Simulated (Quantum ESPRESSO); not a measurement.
# O K-edge XANES of TiO2 (Anatase, I4_1/amd), part 2 of 2

What does one-electron theory with a core hole give for the O K edge of TiO2 (Anatase, I4_1/amd)?

Quantum ESPRESSO 7.5; X-ray absorption near-edge structure, plane-wave PAW PBE, one-electron final states by a Lanczos continued fraction.

So far. Step 8 (Spectrum with FCH, O atom 3): The hole costs E(hole) − E(ground) = 528.20 eV, and the lowest empty level of the hole cell lies at 9.35 eV, which puts the zero at 537.55 eV. One term is added: -8.91 eV, since the hole is spin-paired here and a spin-polarised one costs that much less in the free atom (computed apart). The photon energy is then 528.64 eV. The functional and the charged cell's background leave an error of a few eV in such absolute values.

### 13. Supercell with XCH, O atom 3

The holes are 5.4 Å apart. The excited electron is kept in the cell, where it fills the lowest empty states and screens the hole.

Changed against the first core-hole run: core hole to XCH.

scf.in reads:

```
&control
   calculation='scf', prefix='x', pseudo_dir='../pp', outdir='tmp', tprnfor=.true.
/
&system
   ibrav=0, nat=12, ntyp=3, nbnd=60
   ecutwfc=52, ecutrho=560
   occupations='smearing', smearing='gaussian', degauss=0.003
/
&electrons
   conv_thr=1.2e-07, electron_maxstep=120
   mixing_beta=0.5
/
ATOMIC_SPECIES
Ti 1.0 Ti.pbe-spn-kjpaw.UPF
O0 1.0 O.pbe-n-kjpaw-1sch.UPF
O 1.0 O.pbe-n-kjpaw.UPF
CELL_PARAMETERS angstrom
  3.78420000 -3.78420000 0.00000000
  3.78420000 3.78420000 0.00000000
  -1.89210000 1.89210000 4.75730000
ATOMIC_POSITIONS crystal
Ti   0.00000000 0.25000000 0.50000000
Ti   0.50000000 0.75000000 0.50000000
Ti   0.00000000 0.00000000 0.00000000
Ti   0.50000000 0.50000000 0.00000000
O0   0.79190000 0.00000000 0.58380000
O    0.29190000 0.50000000 0.58380000
O    0.79190000 0.25000000 0.08380000
O    0.29190000 0.75000000 0.08380000
O    0.20810000 0.25000000 0.91620000
O    0.70810000 0.75000000 0.91620000
O    0.20810000 0.00000000 0.41620000
O    0.70810000 0.50000000 0.41620000
K_POINTS automatic
4 4 4 0 0 0
```

Launch:

```bash
$ OMP_NUM_THREADS=1 mpirun --oversubscribe --bind-to none -np 8 pw.x -nk 8 -in scf.in > scf.out
```

The job ended after 1.9 min (8 MPI ranks of Arm Neoverse N1, shared host; peak memory 0.26 GiB; 15 min of CPU time).

Energy with the hole: -108798.392 eV, cores included.

### 14. Spectrum with XCH, O atom 3

Changed against the first core-hole run: core hole to XCH.

xspectra.in reads:

```
&input_xspectra
   calculation='xanes_dipole', edge='K'
   prefix='x', outdir='tmp', xiabs=2, xe0=9.8567
   xonly_plot=.false., x_save_file='xanes.sav'
   xniter=3000, xcheck_conv=20, xerror=0.005
   xcoordcrys=.false., xepsilon(1)=1, xepsilon(2)=0, xepsilon(3)=0
/
&plot
   xnepoint=413, xemin=-10, xemax=45, terminator=.true., cut_occ_states=.true.
   xgamma=0.4
/
&pseudos
   filecore='../O.wfc'
/
&cut_occ
   cut_desmooth=0.1, cut_stepl=0.05, cut_stepu=0.05, cut_ierror=1e-5
/
5 4 5 0 0 0
```

Launch:

```bash
$ OMP_NUM_THREADS=1 mpirun --oversubscribe --bind-to none -np 8 xspectra.x -nk 8 -in xspectra.in > xspectra.out
```

Wall time 5.1 min (8 MPI ranks); peak memory 0.2 GiB.

| E (eV) | first run | this run |
| --- | --- | --- |
| -2.0 | 0.06 | 0.06 |
| -1.0 | 0.11 | 0.12 |
| 0.0 | 0.29 | 0.40 |
| 1.0 | 1.48 | 1.60 |
| 2.0 | 1.02 | 0.93 |
| 3.0 | 1.20 | 1.29 |
| 4.0 | 1.77 | 1.70 |
| 5.0 | 1.00 | 0.95 |
| 6.0 | 0.31 | 0.37 |
| 7.0 | 0.32 | 0.49 |
| 8.0 | 0.57 | 0.79 |
| 9.0 | 0.95 | 1.04 |
| 10.0 | 1.04 | 0.99 |
| 11.0 | 0.91 | 0.74 |
| 12.0 | 0.85 | 0.93 |
| 13.0 | 1.10 | 1.20 |
| 14.0 | 1.48 | 1.81 |
| 15.0 | 2.04 | 1.81 |
| 16.0 | 1.59 | 1.11 |
| 17.0 | 0.88 | 0.58 |
| 18.0 | 0.52 | 0.54 |
| 19.0 | 0.58 | 0.62 |
| 20.0 | 0.68 | 0.84 |
| 21.0 | 0.92 | 1.00 |
| 22.0 | 1.01 | 0.94 |
| 23.0 | 0.87 | 0.78 |
| 24.0 | 0.79 | 0.77 |
| 25.0 | 0.74 | 0.60 |
| 26.0 | 0.56 | 0.48 |
| 27.0 | 0.49 | 0.48 |
| 28.0 | 0.50 | 0.61 |
| 29.0 | 0.65 | 0.66 |
| 30.0 | 0.67 | 0.69 |
| 31.0 | 0.74 | 0.72 |
| 32.0 | 0.85 | 0.85 |

Against the first run the r.m.s. difference is 16 %. The highest intensity below 16 eV goes from 14.9 eV (2.06) to 14.4 eV (2.02).

The photon energy of the zero moves by +0.77 eV.

### 15. What the core hole does

Both curves are counted from their own zero, so only the shift of weight within the empty states shows.

| E (eV) | no hole | FCH |
| --- | --- | --- |
| -2.0 | 0.06 | 0.06 |
| -1.0 | 0.10 | 0.11 |
| 0.0 | 0.24 | 0.29 |
| 1.0 | 1.05 | 1.48 |
| 2.0 | 1.81 | 1.02 |
| 3.0 | 0.91 | 1.20 |
| 4.0 | 1.63 | 1.77 |
| 5.0 | 2.05 | 1.00 |
| 6.0 | 0.57 | 0.31 |
| 7.0 | 0.40 | 0.32 |
| 8.0 | 0.56 | 0.57 |
| 9.0 | 0.83 | 0.95 |
| 10.0 | 0.91 | 1.04 |
| 11.0 | 0.70 | 0.91 |
| 12.0 | 0.67 | 0.85 |
| 13.0 | 0.77 | 1.10 |
| 14.0 | 0.96 | 1.48 |
| 15.0 | 1.72 | 2.04 |
| 16.0 | 1.86 | 1.59 |
| 17.0 | 1.09 | 0.88 |
| 18.0 | 0.58 | 0.52 |
| 19.0 | 0.59 | 0.58 |
| 20.0 | 0.64 | 0.68 |
| 21.0 | 0.83 | 0.92 |
| 22.0 | 0.87 | 1.01 |
| 23.0 | 0.87 | 0.87 |
| 24.0 | 0.77 | 0.79 |
| 25.0 | 0.69 | 0.74 |
| 26.0 | 0.50 | 0.56 |
| 27.0 | 0.45 | 0.49 |
| 28.0 | 0.41 | 0.50 |
| 29.0 | 0.53 | 0.65 |
| 30.0 | 0.53 | 0.67 |
| 31.0 | 0.55 | 0.74 |
| 32.0 | 0.60 | 0.85 |

With each curve scaled to its own mean, the area from −2 to 6 eV with the hole is 7.1 against 8.2, and the centre of weight from −1 to 20 eV moves by +0.4 eV (first and strongest maxima below 20 eV: 1.6 eV (1.87), 4.8 eV (2.11) and 16.0 eV (1.86) without the hole, 1.3 eV (1.70), 3.6 eV (1.85) and 14.9 eV (2.06) with it): the weight at the onset falls, probably as the absorber's own filled states drop away from the neighbours' empty ones and mix less with them.

### 16. Summary of results

| Quantity | Value |
| --- | --- |
| absorber and edge | O K, atom 3 of the ground-state input (counted from 1) |
| surroundings | 2 Ti at 1.93 Å and 1 Ti at 1.98 Å (distorted T-shaped, site symmetry 2mm) |
| highest intensity below 16 eV | 14.9 eV above the zero, height 2.06 |
| photon energy of the zero, with the added terms | 528.6 eV (raw 537.5 eV; uncertain by a few eV) |

What this shows: The O K edge of atom 3, with 2 Ti at 1.93 Å and 1 Ti at 1.98 Å (distorted T-shaped, site symmetry 2mm), has its highest intensity of the first 16 eV at 14.9 eV above the zero, near 544 eV in photon energy (uncertain by a few eV), 2.1 times the mean level of the first 20 eV (Lorentzian half width 0.4 eV). With each curve scaled to its own mean, the area from −2 to 6 eV with the hole is 7.1 against 8.2, and the centre of weight from −1 to 20 eV moves by +0.4 eV (first and strongest maxima below 20 eV: 1.6 eV (1.87), 4.8 eV (2.11) and 16.0 eV (1.86) without the hole, 1.3 eV (1.70), 3.6 eV (1.85) and 14.9 eV (2.06) with it): the weight at the onset falls, probably as the absorber's own filled states drop away from the neighbours' empty ones and mix less with them. Changing the core hole to XCH alters the shape by 16 % r.m.s., a modest effect on the whole. At the O K edge of atom 3 polarisation matters most near 3.7 eV, where the curves differ by 1.0 on this scale. The holes are only 5.4 Å apart, so the shape is probably not converged with cell size; no larger cell was run here. Lifetime broadening is put in by hand, and intensities beyond about 20 eV depend on it and on the partial waves. The structure is a published determination, not relaxed.

[Logs are printed without paths, hosts, clocks, repeated set-up lines and the standing remarks that a program may print on its own settings, such as how far it seeks lower states.]

[Hosts, paths, dates, database ids (printed as entryN), source tags and the programs' standing remarks are cut or masked in the printed files.]

[Lists of maxima count a maximum above −3 eV only where it reaches 4 % of the highest in the window and stands out from its surroundings by 2 % of it (1.5 % where it reaches 55 %); shoulders and weaker maxima are passed over, and of the rest the first, up to two pre-edge ones and the few strongest are named.]
